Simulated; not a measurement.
# Cs2CeCl6 (P-3m1): V_Cs, q = +1, part 3 of 3

Aim: the structure, spin and electronic states of V_Cs in Cs2CeCl6 (P-3m1) with charge +1. The model is a cell of 54 host atoms with 1 Cs taken out.

Plane-wave PAW DFT, PBEsol+U (5 eV) and PBE0; relaxation and single points of a defect supercell at fixed charge in a uniform background.

So far: Starting point; Relaxation, PBEsol+U (5 eV); Single point on the relaxed structure.

In doubt: the hybrid run may have settled on a false gap or state, so the values of those runs are not to be relied on; a hybrid run on one k-point, which bears on gaps, levels and energies; where a d or f shell is part filled, a hybrid can land on a higher state, so the values of those runs are not to be relied on; a part-filled 4f shell, where there is one, can sit in one of many states, so energies may not be the lowest and differences between runs may mislead; derivatives with an open 4f shell can jump between states, which bears on forces and vibrations.

## Step 4: Single point on the relaxed structure, PBE0

Level of this step: plane-wave PAW DFT, PBE0; single point of a supercell at fixed charge in a uniform background; PAW set soft_1.

Exact exchange opens the gap and lessens the self-interaction that spreads bound carriers; this run is a single point, since a relaxation would cost many times more. This run also reports how far each state near the gap is spread, and the spin density at the nuclei.

The sampling is now the zone centre alone.

Contents of qp1_M2.hyb/input.yaml:

```yaml
crystal:
  checkpoint: "../qp1_M2.relax_smeared.run"
  host: checkpoint
total_charge: 1
basis:
  ecutwfc: 420
  xc_grid: 2
hamiltonian:
  xc: pbe0
  pseudopotentials: { kind: paw, paw: { folder: soft_1 } }
kpoints:
  mp_grid: { grid: [1, 1, 1] }
magnetization:
  spin_polarized: true
  initial_magnetization: 2
  spin_locking: { lock_magnetization: hard }
scf:
  occupations: { method: fermi_dirac, width: 0.01 }
  max_iter: 100
output:
  forces: true
  charged_corrections:
    epsilon: [3.27, 3.27, 3.08]
    static_epsilon: [9.02, 9.02, 7.33]
    defect_position: [0.666667, 0.666667, 0.367967]
  eigenvalues: true
  eigenstates: { localisation: true }
  populations: true
  efg: {}
  write_density: true
  write_potential: true
  volumetric_format: npy
checkpoint:
  write: "../qp1_M2.hyb.run"
  compress: false
  write_wavefunctions: false
  write_every: 100000
```

The run is started by

```sh
dft run input.yaml --threads 4 --pin off --max-ram 17899MiB --backend cpu --events-out ev --progress --plain --runs-dir out
```

Numbers of over 12 decimals in the logs are rounded to 6 here.

The log of the run:

```text
[...]
Ce: projections on atomic orbitals take those of the free atom [Kr 4d10] 4f1 5s2 5p6 5d1 6s2, of charge +0.00 (hamiltonian.pseudopotentials.projection_atoms); the dataset's partial waves leave at most 1.3e-5 of an orbital's norm unspanned inside its sphere
[...]
Crystal: 53 atoms, lattice volume = 1724.988 Å³
Basis set: ecut = 420 eV, 33845 PW (Γ), exchange–correlation on 180×180×162 points (8 copies of the dense FFT grid, shifted against one another)
Bands: 265, of which v1, the nominal top of the filled ones, is band 211 counted from 1 (210 counted from 0)
Symmetry: 1 space group operations
[...]
k-points: 1
[...]
Starting moments: Σ|m| = 2 μB on 53 of 53 sites
[...]
atom  52  Cl V_zz =    +7.242919   η = 0.6575   by run symmetry: allowed
[...]
--- Band table (eV) ---
[...]
--- Löwdin populations: 53 sites ---
  site symbol       q [e]    m [muB]
     0     Cs      8.2024    -0.0011
     1     Cs      8.2024    -0.0011
  [... 7 atoms left out ...]
     9     Cl      7.2729     0.1153
    10     Cl      7.2975     0.0728
  [... 1 atom left out ...]
    12     Cl      7.3001     0.0573
  [... 2 atoms left out ...]
    15     Cl      7.2949     0.0785
  [... 3 atoms left out ...]
    19     Cl      7.2959     0.0433
  [... 2 atoms left out ...]
    22     Cl      7.2818     0.0635
  [... 1 atom left out ...]
    24     Cl      7.2970     0.0414
  [... 21 atoms left out ...]
    46     Cl      7.2339     0.1885
  [... 2 atoms left out ...]
    49     Cl      7.2932     0.0893
  [... 1 atom left out ...]
    51     Cl      7.2276     0.1995
  [... 1 atom left out ...]
  spilling = 0.002667 (of n_electrons = 422.000000)
[key lines of the parts left out:]
Magnetization: 2.0000 μB (212.0000 up, 210.0000 down)
Free energy (F): -140892.410506 eV
Fermi energy:    1.152112 (↑ 2.737865, ↓ 1.152107) eV
```

Elapsed: 24 min, on 4 threads of Arm Neoverse V2, shared host; peak memory 5.1 GiB; 1.5 h of CPU time.

Under PBE0 at the zone centre alone the largest force component on this structure is 0.36 eV/Å, so it isn't at rest in these settings.

Under PBE0 at the zone centre alone, the highest filled state is spin down, spread over 21 of 53 atoms, and the lowest empty one, 0.74 eV above it, is spin down, spread over 12 of 53 atoms.

The largest moments in the atoms' spheres: Cl52 0.17, Cl47 0.16, Cl10 0.10, Cl17 0.10, Cl50 0.07, Cl16 0.07 μB.

Contact couplings A = (2/3) μ0 ge μB gN μN ρs / (2S h), for each element's most abundant magnetic isotope:

| atom | isotope | distance from the centre (Å) | contact spin density (e/Å³) | A (MHz) |
| --- | --- | --- | --- | --- |
| Cl52 | 35Cl | 3.77 | 0.132 | 4.3 |
| Cl47 | 35Cl | 3.76 | 0.125 | 4.1 |
| Cs29 | 133Cs | 5.33 | -0.0657 | -2.9 |
| Cs5 | 133Cs | 7.43 | -0.0617 | -2.7 |
| Cs4 | 133Cs | 7.43 | -0.0612 | -2.7 |

Spin density in the ac plane at fractional y = 0.667, through the centre, with atoms of Cs and Ce and Cl within 0.45 Å of it.

Ten even steps from '0' (-0.03 e/Å³) to '9' (0.12 e/Å³), each cell a mean:
```
111111111111111111111111111111111111
111122111111111111111111111111111111
111222221111111111111111111111111111
111111222111111111111111111111111111
111111111111111111111111111111111111
111111111111111122111111111111111111
111111111111112223221111111111111111
111111111111112367411111111111111111
111111111111112377343221111111111111
111111111111111222696221111111111111
111111111111111112453221111111111111
111111111110001112222211111111111111
111222211110011111111111111111111111
111223321111111111111111111111111111
111222222111111111111111111111111111
111112332111111111111111111111111111
111122222111111111111111111111111111
111112221111111111111111111111111111
111111111111111111111111111111111111
111111111111111122221111111111111111
111111111111111122221111111111111111
111111111111111112222111111111111111
111111111111111112222111111111111111
111111111111111111111111111111111111
```
Columns run along a (12.9 Å), rows up along c (12.0 Å). Atoms in or near the plane, at fractional coordinates: Cs at (0.00, 0.14), Ce at (0.33, 0.00), Cl at (0.17, 0.38), Cl at (0.50, 0.12), Cs at (0.00, 0.63), Cs at (0.67, 0.87), Ce at (0.34, 0.50), Cl at (0.16, 0.88), Cl at (0.50, 0.63).

## Step 5: Results

```
charge                                                                   : +1
total moment                                                             : 2.00 μB, locked in the input
energy gained in the first finished relaxation of this state as set up   : 0.29 eV, from the randomly displaced start
largest displacement from the ideal sites (PBEsol+U (5 eV))              : 0.09 Å
atoms nearest to the centre (PBEsol+U (5 eV))                            : Cl 3.69, Cl 3.70, Cl 3.70, Cl 3.76, Cl 3.76, Cl 3.77, Cl 3.80, Cl 3.80, Cl 3.80, Cl 3.80, Cl 3.80, Cl 3.81 Å
states at the filling edge (PBEsol+U (5 eV), 2×2×2 shifted mesh)         : filled in part
largest moment in an atom's sphere (PBEsol+U (5 eV), 2×2×2 shifted mesh) : 0.08 μB on Cl52, 3.8 Å from the centre; 2 others come within a tenth of that
highest filled state at the first k-point (PBE0, zone centre alone)      : spin down, spread over 21 of 53 atoms
lowest empty state at the first k-point (PBE0, zone centre alone)        : 0.74 eV above it, spin down, spread over 12 of 53 atoms
largest moment in an atom's sphere (PBE0, zone centre alone)             : 0.17 μB on Cl52, 3.8 Å from the centre; 1 other comes within a tenth of that
```

In words: At charge +1 the cell relaxes by 0.29 eV from its start (a figure that depends in part on that start) in its first finished relaxation; after the last one (PBEsol+U (5 eV)) atoms stand up to 0.09 Å from the ideal sites; at the first k-point (PBE0, zone centre alone) the highest filled state is spread over 21 of 53 atoms and the lowest empty one lies 0.74 eV above it. The energy fell by 0.293 eV from the randomly displaced start; against the sites as typed, Cl17 ends farthest off, by 0.09 Å, once the mean shift is taken out. Under PBEsol+U (5 eV) at a 2×2×2 shifted mesh, some levels at the filling edge are filled in part, under a smearing of 0.01 eV. Under PBEsol+U (5 eV) at a 2×2×2 shifted mesh, the place-levels run that reads this state adds a band-filling term of -0.10 eV, which it does where it finds carriers beyond a band edge of the host. Under PBEsol+U (5 eV) the spin or a carrier reads as spread out; as far as it is, those hyperfine couplings shrink as the cell grows and aren't those of a centre alone. Under PBE0 the spin or a carrier reads as spread out; as far as it is, those hyperfine couplings shrink as the cell grows and aren't those of a centre alone. Fixed occupations did not converge here, and a width of 0.01 eV did. Keep in mind (PBEsol+U (5 eV) results): gap and trapping depend on the U chosen (Ce f 5.0 eV); spin–orbit coupling, which can matter with heavy atoms, is left out.

[Logs are printed without paths, hosts, clocks, repeated set-up lines and the standing remarks that a program may print on its own settings, such as how far it seeks lower states.]

[Hosts, paths, dates, database ids (printed as entryN), source tags and the programs' standing remarks are cut or masked in the printed files.]

[A defect's name tells the site on which it was built; relaxed atoms can leave that site.]

[For some hosts the program warned that the k-mesh of the response run may be too coarse for force constants and the static dielectric constant; such warnings are not shown here.]
